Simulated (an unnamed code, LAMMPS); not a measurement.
# Localised basis functions on glassy 63ZnO-37GeO2 (mol %) (102 atoms)

Wanted: errors and times of a linear-scaling basis for glassy 63ZnO-37GeO2 (mol %) (102 atoms). A setting counts as converged where the r.m.s. difference of forces stays under 1 % of the r.m.s. force.

Main program and level: unnamed code; Kohn-Sham DFT, PBE, PAW (set soft_2), plane waves.

### Step 1. The structure

The cell holds 102 atoms: 27 Zn, 16 Ge and 59 O. Cell: a = 11.017 Å, b = 11.017 Å, c = 11.017 Å, α = 90.0°, β = 90.0°, γ = 90.0°. 102 atoms (27 Zn, 16 Ge, 59 O) placed at random at 4.43 g/cm³, melted at 4000 K for 10 ps at fixed volume with the Morse and Coulomb pair potential with partial charges (Pedone, Malavasi, Menziani, Cormack and Segre, J. Phys. Chem. B 110, 11780 (2006)). Quenched from 4000 K to 300 K at 50 K/ps and fixed volume, held 10 ps at zero pressure, then minimised at fixed cell.

Limits known from the start: The quench rate of 50 K/ps is orders of magnitude faster than experiment, which tends to freeze in extra defects. The network of bonds at the start is that of the classical potential that made the cell, and needn't be the one that DFT or experiment would give. Only the Γ point is sampled, in a cell whose shortest periodic width is 11 Å.

### Step 2. The classical run that made the cell

A classical potential supplies the starting structure, since it reaches far longer times than DFT.

This step: classical MD, Morse and Coulomb pair potential with partial charges (Pedone, Malavasi, Menziani, Cormack and Segre, J. Phys. Chem. B 110, 11780 (2006)) (LAMMPS 22 Jul 2025 - Update 4).

File in.lmp:

```
# melt-quench of Zn27Ge16O59
units metal
atom_style charge
boundary p p p
region box block 0 11.3240 0 11.3240 0 11.3240
create_box 3 box
mass 1 65.3800   # Zn
mass 2 72.6300   # Ge
mass 3 15.9990   # O
create_atoms 1 random 27 440723 NULL overlap 1.5 maxtry 2000
create_atoms 2 random 16 440730 NULL overlap 1.5 maxtry 2000
create_atoms 3 random 59 440737 NULL overlap 1.5 maxtry 2000
pair_style hybrid/overlay pedone 5.5 coul/long 8.0
pair_coeff * * coul/long
pair_coeff 1 3 pedone 0.001221 3.150679 2.851850 1   # Zn-O
pair_coeff 2 3 pedone 0.158118 2.294230 2.261313 5   # Ge-O
pair_coeff 3 3 pedone 0.042395 1.379316 3.618701 22   # O-O
set type 1 charge 1.2
set type 2 charge 2.4
set type 3 charge -1.2
kspace_style pppm 1.0e-4
neigh_modify delay 0 every 1 check yes
thermo_style custom step time temp pe press density
thermo_modify norm yes
timestep 0.002
thermo 100
min_style cg
minimize 1e-4 1e-4 200 2000
reset_timestep 0
velocity all create 4000 440724 mom yes dist gaussian
fix lim all nve/limit 0.05
fix lan all langevin 4000 4000 0.2 440725 zero yes
thermo 500
run 1000 post no
# [... 10 lines left out ...]
thermo 1666
fix md all npt temp 300 300 0.2 iso 0 0 2
run 5000 post no
unfix md
thermo 100
min_style cg
minimize 0 1e-3 2000 20000
write_dump all custom glass.dump id type xs ys zs modify sort id
```

Run with:

```bash
$ lmp -in in.lmp -log none -nocite
```

Numbers of over 12 decimals in the logs are rounded to 6 here.

The program printed:

```text
LAMMPS (22 Jul 2025 - Update 4)
Created orthogonal box = (0 0 0) to (11.324 11.324 11.324)
Created 27 atoms
Created 16 atoms
Created 59 atoms
PPPM initialization ...
  G vector (1/distance) = 0.37891611
  grid = 12 12 12
  estimated relative force accuracy = 5.7334242e-05
   Step          Time           Temp          PotEng         Press         Density
         0   0              0             -2.7314883      589248.13      4.4269455
        69   0.138          0             -11.849523     -7412.4117      4.4269455
Minimization stats:
  Stopping criterion = energy tolerance
[... 37 lines left out ...]
     46648   93.296         312.65058     -12.010671     -9188.4003      4.7542375
     48000   96             290.95267     -12.007173     -834.43614      4.8071291
   Step          Time           Temp          PotEng         Press         Density
     48000   96             290.95267     -12.007164     -826.86175      4.8071291
     48018   96.036         290.95267     -12.048081     -2122.3197      4.8071291
Minimization stats:
  Stopping criterion = linesearch alpha is zero
  Energy initial, next-to-last, final =
     -12.0071635476564  -12.0480808605122  -12.0480808605122
  Force two-norm initial, final = 12.319083 0.37093752
  Iterations, force evaluations = 18 69
```

### Step 3. Plane-wave single point

This run is the reference for what follows, at a cutoff of 420 eV.

File input.yaml:

```yaml
crystal:
  lattice:
    - [11.01724, 0.0, 0.0]
    - [0.0, 11.01724, 0.0]
    - [0.0, 0.0, 11.01724]
  atoms:
    - { symbol: Zn, position: [0.50306, 0.45524, 0.91085] }
    - { symbol: Zn, position: [0.17304, 0.35176, 0.80125] }
    - { symbol: Zn, position: [0.97289, 0.66457, 0.86026] }
    - { symbol: Zn, position: [0.8784, 0.32998, 0.99282] }
    - { symbol: Zn, position: [0.14013, 0.49604, 0.33962] }
    - { symbol: Zn, position: [0.37012, 0.48709, 0.22615] }
    - { symbol: Zn, position: [0.06852, 0.45533, 0.61195] }
    - { symbol: Zn, position: [0.49966, 0.73942, 0.42131] }
    - { symbol: Zn, position: [0.64716, 0.16364, 0.89128] }
    - { symbol: Zn, position: [0.03511, 0.50354, 0.09829] }
    - { symbol: Zn, position: [0.84622, 0.8927, 0.04793] }
    - { symbol: Zn, position: [0.41367, 0.73531, 0.16624] }
    - { symbol: Zn, position: [0.02649, 0.15296, 0.40138] }
    - { symbol: Zn, position: [0.72246, 0.77058, 0.73822] }
    - { symbol: Zn, position: [0.61656, 0.35629, 0.09695] }
    - { symbol: Zn, position: [0.33083, 0.03606, 0.83639] }
    - { symbol: Zn, position: [0.47245, 0.68608, 0.737] }
    - { symbol: Zn, position: [0.25911, 0.19719, 0.3335] }
    - { symbol: Zn, position: [0.27902, 0.82321, 0.72764] }
    - { symbol: Zn, position: [0.36966, 0.38265, 0.51297] }
    - { symbol: Zn, position: [0.34168, 0.01343, 0.11487] }
    - { symbol: Zn, position: [0.65628, 0.77812, 0.2241] }
    - { symbol: Zn, position: [0.76236, 0.76213, 0.49434] }
    - { symbol: Zn, position: [0.28649, 0.68272, 0.46502] }
    - { symbol: Zn, position: [0.22276, 0.9509, 0.51956] }
    - { symbol: Zn, position: [0.24559, 0.21161, 0.62498] }
    - { symbol: Zn, position: [0.35466, 0.25984, 0.93955] }
    - { symbol: Ge, position: [0.52041, 0.01911, 0.33302] }
    - { symbol: Ge, position: [0.89445, 0.37035, 0.36144] }
    - { symbol: Ge, position: [0.26893, 0.58442, 0.94198] }
    - { symbol: Ge, position: [0.77749, 0.14136, 0.21868] }
    - { symbol: Ge, position: [0.04962, 0.96311, 0.87136] }
    - { symbol: Ge, position: [0.85485, 0.29398, 0.71144] }
    - { symbol: Ge, position: [0.56598, 0.89551, 0.95079] }
    - { symbol: Ge, position: [0.48216, 0.08368, 0.61854] }
    - { symbol: Ge, position: [0.04596, 0.70533, 0.56172] }
    - { symbol: Ge, position: [0.1661, 0.78765, 0.24065] }
    - { symbol: Ge, position: [0.75906, 0.61029, 0.00816] }
    - { symbol: Ge, position: [0.61087, 0.491, 0.35846] }
    - { symbol: Ge, position: [0.88758, 0.01388, 0.61103] }
    - { symbol: Ge, position: [0.90591, 0.90247, 0.32902] }
    - { symbol: Ge, position: [0.10934, 0.17816, 0.08297] }
    - { symbol: Ge, position: [0.63808, 0.50236, 0.6348] }
    - { symbol: O, position: [0.32098, 0.67968, 0.83064] }
    - { symbol: O, position: [0.27054, 0.84952, 0.14429] }
    - { symbol: O, position: [0.98225, 0.3611, 0.48697] }
    - { symbol: O, position: [0.52701, 0.28533, 0.96158] }
    - { symbol: O, position: [0.18005, 0.12251, 0.48638] }
    - { symbol: O, position: [0.9407, 0.75595, 0.46081] }
    - { symbol: O, position: [0.75549, 0.43491, 0.36959] }
    - { symbol: O, position: [0.26294, 0.16661, 0.05941] }
    - { symbol: O, position: [0.3877, 0.63197, 0.32861] }
    - { symbol: O, position: [0.11503, 0.59101, 0.95251] }
    - { symbol: O, position: [0.68756, 0.64767, 0.60514] }
    - { symbol: O, position: [0.99847, 0.62444, 0.68417] }
    - { symbol: O, position: [0.35652, 0.99102, 0.65598] }
    - { symbol: O, position: [0.69808, 0.97636, 0.97336] }
    - { symbol: O, position: [0.76416, 0.25334, 0.11326] }
    - { symbol: O, position: [0.75821, 0.86198, 0.3492] }
    - { symbol: O, position: [0.04361, 0.07029, 0.98798] }
    - { symbol: O, position: [0.22182, 0.82906, 0.38354] }
    - { symbol: O, position: [0.55001, 0.46446, 0.50402] }
    - { symbol: O, position: [0.3054, 0.43343, 0.90325] }
    - { symbol: O, position: [0.19716, 0.9246, 0.85134] }
    - { symbol: O, position: [0.44448, 0.99206, 0.96554] }
    - { symbol: O, position: [0.14502, 0.63458, 0.22368] }
    - { symbol: O, position: [0.794, 0.89172, 0.62858] }
    - { symbol: O, position: [0.02619, 0.85336, 0.24552] }
    - { symbol: O, position: [0.78518, 0.72974, 0.10618] }
    - { symbol: O, position: [0.41822, 0.21776, 0.56748] }
    - { symbol: O, position: [0.56385, 0.10384, 0.74541] }
    - { symbol: O, position: [0.93952, 0.001, 0.45614] }
    - { symbol: O, position: [0.05382, 0.31401, 0.03487] }
    - { symbol: O, position: [0.633, 0.52003, 0.01847] }
    - { symbol: O, position: [0.23266, 0.38993, 0.63116] }
    - { symbol: O, position: [0.25966, 0.1937, 0.80162] }
    - { symbol: O, position: [0.98804, 0.00724, 0.73274] }
    - { symbol: O, position: [0.87245, 0.50529, 0.02439] }
    [... 18 atom lines left out ...]
    - { symbol: O, position: [0.79724, 0.25603, 0.85198] }
    - { symbol: O, position: [0.78518, 0.66535, 0.86507] }
    - { symbol: O, position: [0.96587, 0.84263, 0.9206] }
    - { symbol: O, position: [0.63604, 0.09821, 0.26499] }
    - { symbol: O, position: [0.53953, 0.02381, 0.4875] }
    - { symbol: O, position: [0.38659, 0.08157, 0.2835] }
kpoints:
  mp_grid: { grid: [1, 1, 1] }
hamiltonian:
  xc: pbe
scf:
  occupations: { method: fixed }
output:
  forces: true
  stress: true
  populations: true
  dos:
    method: { smearing: { sigma: 0.1 } }
    de: 0.1
    projected: { site_lists: { Ge: [Ge], O: [O], Zn: [Zn] } }
  eigenvalues: true
  write_density: true
  write_potential: true
  volumetric_format: npy
  elf: true
```

Run with:

```bash
$ dft run input.yaml --threads 8 --pin off --max-ram 15872MiB --backend cpu --events-out ev --progress --plain --runs-dir out
```

The program printed:

```text
Engine: dft, aarch64-unknown-linux-gnu
Pseudopotentials: kind: paw
Pseudopotential: Zn, paw, valence charge 12, recommended cutoff 420 eV (normal), Zn.paw
Pseudopotential: Ge, paw, valence charge 14, recommended cutoff 420 eV (normal), Ge.paw
Pseudopotential: O, paw, valence charge 6, recommended cutoff 420 eV (normal), O.paw
[... 5 lines on functional and potentials left out ...]
Crystal: 102 atoms, lattice volume = 1337.268 Å³
Basis set: ecut = 420 eV, 26001 PW (Γ), exchange–correlation on 150×150×150 points (8 copies of the dense FFT grid, shifted against one another)
Bands: 553, of which v1, the nominal top of the filled ones, is band 451 counted from 1 (450 counted from 0)
Symmetry: 1 space group operations
Space group: P1 (ITA 1), of the structure as read, at distance tolerance 1.1e-4 Å
k-points: 1
[... 7 lines on functional and potentials left out ...]
Initial density: superposition of atomic densities (neutral atoms: chi_scale 0, normalization atom), corrected by the library's trained network
Initial wavefunctions: pseudopotential atomic-orbital guess
Functional: x = pbe(κ = 0.804, μ = 0.219515), c = pbe(β = 0.066725)
SCF iter   1: F=—  HF=-191803.856663 eV  |F-HF|=—  |Δ(HF+E_count)|=         —  Δρ=2.12e-3  dr2=6.31e-2  ethr=1.77e-3  ⟨swp⟩=5.0  Hψ=1892  notcnv=0  defer=100
preconditioner: auto → Resta (q_TF=auto, 2.555 Å⁻¹)  ε∞=4.4  [insulator: Δε(μ)=1.571 eV  Ē_g=16.567 eV  n_scr=388 (ndim 8)  ℏωp=30.5 eV  f_vac=0.152  ε∞_Penn≈4.4]
SCF iter   2: F=—  HF=-191803.864274 eV  |F-HF|=—  |Δ(HF+E_count)|=   7.61e-3  Δρ=1.11e-3  dr2=1.64e-2  ethr=6.99e-6  ⟨swp⟩=2.0  Hψ=1009  notcnv=0  defer=100
SCF iter   3: F=—  HF=-191803.867292 eV  |F-HF|=—  |Δ(HF+E_count)|=   3.02e-3  Δρ=5.16e-4  dr2=5.07e-3  ethr=1.82e-6  ⟨swp⟩=2.0  Hψ=805  notcnv=0  defer=100
SCF iter   4: F=—  HF=-191803.867133 eV  |F-HF|=—  |Δ(HF+E_count)|=   1.60e-4  Δρ=1.67e-4  dr2=4.15e-4  ethr=5.63e-7  ⟨swp⟩=2.0  Hψ=792  notcnv=0  defer=100
SCF iter   5: F=—  HF=-191803.867269 eV  |F-HF|=—  |Δ(HF+E_count)|=   1.36e-4  Δρ=1.07e-4  dr2=1.44e-4  ethr=4.60e-8  ⟨swp⟩=2.0  Hψ=804  notcnv=0  defer=95
SCF iter   6: F=—  HF=-191803.867290 eV  |F-HF|=—  |Δ(HF+E_count)|=   2.10e-5  Δρ=2.97e-5  dr2=1.32e-5  ethr=1.60e-8  ⟨swp⟩=2.0  Hψ=803  notcnv=0  defer=95
SCF iter   7: F=—  HF=-191803.865363 eV  |F-HF|=—  |Δ(HF+E_count)|=   1.93e-3  Δρ=2.02e-5  dr2=5.00e-6  ethr=1.47e-9  ⟨swp⟩=2.0  Hψ=909  notcnv=0  defer=95
SCF iter   8: F=—  HF=-191803.865364 eV  |F-HF|=—  |Δ(HF+E_count)|=   1.75e-6  Δρ=6.88e-6  dr2=6.94e-7  ethr=5.55e-10  ⟨swp⟩=2.0  Hψ=821  notcnv=0  defer=95
SCF iter   9: F=—  HF=-191803.865365 eV  |F-HF|=—  |Δ(HF+E_count)|=   7.45e-7  Δρ=3.74e-6  dr2=1.73e-7  ethr=7.69e-11  ⟨swp⟩=2.0  Hψ=909  notcnv=0  defer=95
SCF iter  10: F=-191803.865365 eV  HF=-191803.865365 eV  |F-HF|=9.58e-9  |Δ(HF+E_count)|=   3.15e-8  Δρ=1.56e-6  dr2=3.20e-8  ethr=1.11e-11  ⟨swp⟩=16.0  Hψ=4265  notcnv=0
SCF 1 converged in 10 iterations: F = -191803.865365 eV  dr2 = 3.20e-8
  greatest PAW one-centre occupation: 0.999 electrons in one spin orbital (limit 2), on the Ge atom at site 28 (counted from 0), in its partial waves of l = 2
SCF converged after 10 iterations
Free energy (F): -191803.865365 eV
Harris-Foulkes:  -191803.865365 eV  (|F-HF|=9.58e-9)
Internal energy: -191803.865365 eV  (E = F + TS)
E sigma→0 (E₀):  -191803.865365 eV
Fermi energy:    5.532593 eV
--- Per-component energies (eV) ---
  E_band       = -3221.820658
  E_kinetic    = 15699.293977
  E_local      = -119817.246272  (includes V_loc(G=0)·N_el)
  E_nonlocal   = 26422.046108
  E_hartree    = 50329.328869
  E_xc         = -9210.873717
  E_vxc        = -7926.920779  (∫ρ·V_xc dr)
  E_paw        = -91264.022013  (= ΣΔE_a)
  E_vpaw       = -18257.779382  (= ΣTr[D̂ρ^β])
  E_aug_tail   = 0.142230  (compensation charges beyond the density's cutoff)
  E_ewald      = -63962.534547
  E_smearing   = -0.000000  (= −TS)
  E_closure    = -0.000000  (closes the sum)
  Σ components = -191803.865365   (vs F -191803.865365, Δ=0.00e0)
--- Forces (eV/Å), atoms counted from 1 ---
  atom   1  Zn     0.24192087     0.53612454    -0.56792197
  atom   2  Zn    -0.32212791     0.04234671     0.52659198
  atom   3  Zn     0.09768142     0.26161148    -0.46864036
  atom   4  Zn     0.17460194    -0.32979242    -0.41277374
  atom   5  Zn    -0.33167344     0.04254256     0.18654790
  atom   6  Zn    -0.26091417     0.07864775     0.03129443
  atom   7  Zn    -0.36871758     0.44701079    -0.37358693
  atom   8  Zn     0.11676251     0.14814001     0.96694160
  atom   9  Zn     0.04307355    -0.57778954    -0.60352852
  atom  10  Zn     0.25330565     0.45672366     0.30342136
  atom  11  Zn    -0.28631739    -0.13256162    -0.58358678
  atom  12  Zn    -0.43693169     0.27809347    -0.37180567
  atom  13  Zn    -0.24792546     0.25813085     0.16750915
  atom  14  Zn     0.15390796     0.37383667     0.90230554
[...]
atom 101  O      1.50364961    -1.10735721    -0.01419326
  atom 102  O     -1.37243161     0.66553974    -1.05324354
  max |Σ_I F_I| component: 4.99e-5 eV/Å
--- Stress (GPa, compression-positive) ---
        9.595971      -0.355245      -0.877991
       -0.355245       6.827496      -0.690758
       -0.877991      -0.690758       6.980391
  P = ⅓ Tr σ = 7.8013 GPa (78.013 kbar)
--- Band table (eV) ---
  k-point 0: bands = ["-19.1023", "-19.0640", "-18.9977", "-18.9909", [... 537 levels ...], "15.1580", "15.1990", "15.2715", "15.3134", "15.3262", "15.4043", "15.4629", "15.4983", "15.5453", "15.5719", "15.6901", "15.7082"]
--- Löwdin populations: 102 sites ---
  site symbol       q [e]
     0     Zn     10.5338
     1     Zn     10.5403
     2     Zn     10.5217
[...]
101      O      6.9926
  spilling = 0.007109 (of n_electrons = 902.000000)
```

Elapsed: 21 s, on 8 threads of Arm Neoverse V2, shared host; peak memory 2.2 GiB; 2.6 min of CPU time.

Read from the output:

```
free energy                                      : -191803.8654 eV
free energy per atom                             : -1880.4301 eV/atom
SCF cycles                                       : 10
pressure                                         : 7.801 GPa
r.m.s. force component                           : 0.8406 eV/Å
longest force                                    : 2.633 eV/Å
Fermi energy                                     : 5.533 eV
gap (highest filled to lowest empty level) : 1.56 eV
spilling of the projection                       : 0.007109
```

The r.m.s. force component of 0.84 eV/Å and the pressure of 7.8 GPa set the scale for the differences below.

### Step 4. Support functions low

The cell is solved in localised support functions.

This step: Kohn-Sham DFT, PBE, PAW (set soft_2), localised support functions (low) (unnamed code).

input.yaml, the sections that differ from step 3:

```yaml
scf:
  occupations: { method: fixed }
  eigensolver: { kind: { support_functions: { accuracy: low } } }
  max_iter: 150
output:
  forces: true
  eigenvalues: true
# crystal, kpoints, hamiltonian: as in step 3
```

The program printed:

```text
Warning: scf.eigensolver.kind.support_functions: disabling space-group detection — the functions' gradient is summed over unrotated k-points, so no spatial operation reduces the k-mesh or symmetrises the density; time reversal is kept, so that k and −k are solved as one point where they differ and the mesh holds both, and exact exchange and, on two spinor components, a DFT+U term hold to it where the run has them: [...]
settings of this run that can trade accuracy for cost: scf.eigensolver.kind.support_functions; scf.eigensolver.kind.support_functions.accuracy: low [...]
[...]
Crystal: 102 atoms, lattice volume = 1337.268 Å³
Basis set: ecut = 420 eV, 26001 PW (Γ), exchange–correlation on 150×150×150 points (8 copies of the dense FFT grid, shifted against one another)
Bands: 542, of which v1, the nominal top of the filled ones, is band 451 counted from 1 (450 counted from 0)
Symmetry: 1 space group operations
k-points: 1
[...]
SCF iter   1: F=—  HF=-191769.749426 eV  |F-HF|=—  |Δ(HF+E_count)|=         —  Δρ=1.22e-1  dr2=1.39e2  ethr=1.00e-1
[...]
SCF iter  14: F=—  HF=-191804.588164 eV  |F-HF|=—  |Δ(HF+E_count)|=   2.32e-3  Δρ=6.55e-5  dr2=3.95e-5  ethr=5.28e-9  κ⁻¹=4.4e-5(r=7)
SCF iter  15: F=-191804.590139 eV  HF=-191804.590151 eV  |F-HF|=1.24e-5  |Δ(HF+E_count)|=   1.99e-3  Δρ=3.08e-5  dr2=8.86e-6  ethr=4.38e-9
SCF 1 converged in 15 iterations: F = -191804.629534 eV  dr2 = 8.86e-6
[...]
SCF converged after 15 iterations
Stability not checked: this state was not tested for a lower state beside it, because the mixer in use, unlike msr1, does not test its closes by its own steps (another_mixer; see scf.mixing.algorithm and scf.lower_state_search)
Free energy (F): -191804.629534 eV
[...]
Internal energy: -191804.629534 eV  (E = F + TS)
E sigma→0 (E₀):  -191804.629534 eV
Fermi energy:    5.531071 eV
[...]
Σ components = -191804.629534   (vs F -191804.629534, Δ=0.00e0)
--- Forces (eV/Å), atoms counted from 1 ---
  atom   1  Zn     0.24026358     0.53631045    -0.56586875
  atom   2  Zn    -0.31926376     0.04230423     0.52442761
  atom   3  Zn     0.09616186     0.26238732    -0.46769393
  atom   4  Zn     0.17414237    -0.33081630    -0.41095477
[...]
atom 102  O     -1.36090034     0.65871787    -1.05219004
  max |Σ_I F_I| component: 2.42e-3 eV/Å
--- Band table (eV) ---
[...]
```

Elapsed: 88 s, on 8 threads; peak memory 4.2 GiB.

The program notes that the band table was not solved further than the SCF left it and it switched symmetry off.

Keys that differ from the reference: support_functions.accuracy = "low" and scf.max_iter = 150.

Forces differ from the reference by 4.9 meV/Å r.m.s., 0.59 % of their size, within a tolerance of 1 %; the energy by -7.5 meV/atom. It took 88 s and 15 cycles; the reference's time can't be set against it, since the two runs asked for unlike analyses.

[end of part 1 of 3]

[Logs are printed without paths, hosts, clocks, repeated set-up lines and the standing remarks that a program may print on its own settings, such as how far it seeks lower states.]

[Hosts, paths, dates, database ids (printed as entryN), source tags and the programs' standing remarks are cut or masked in the printed files.]
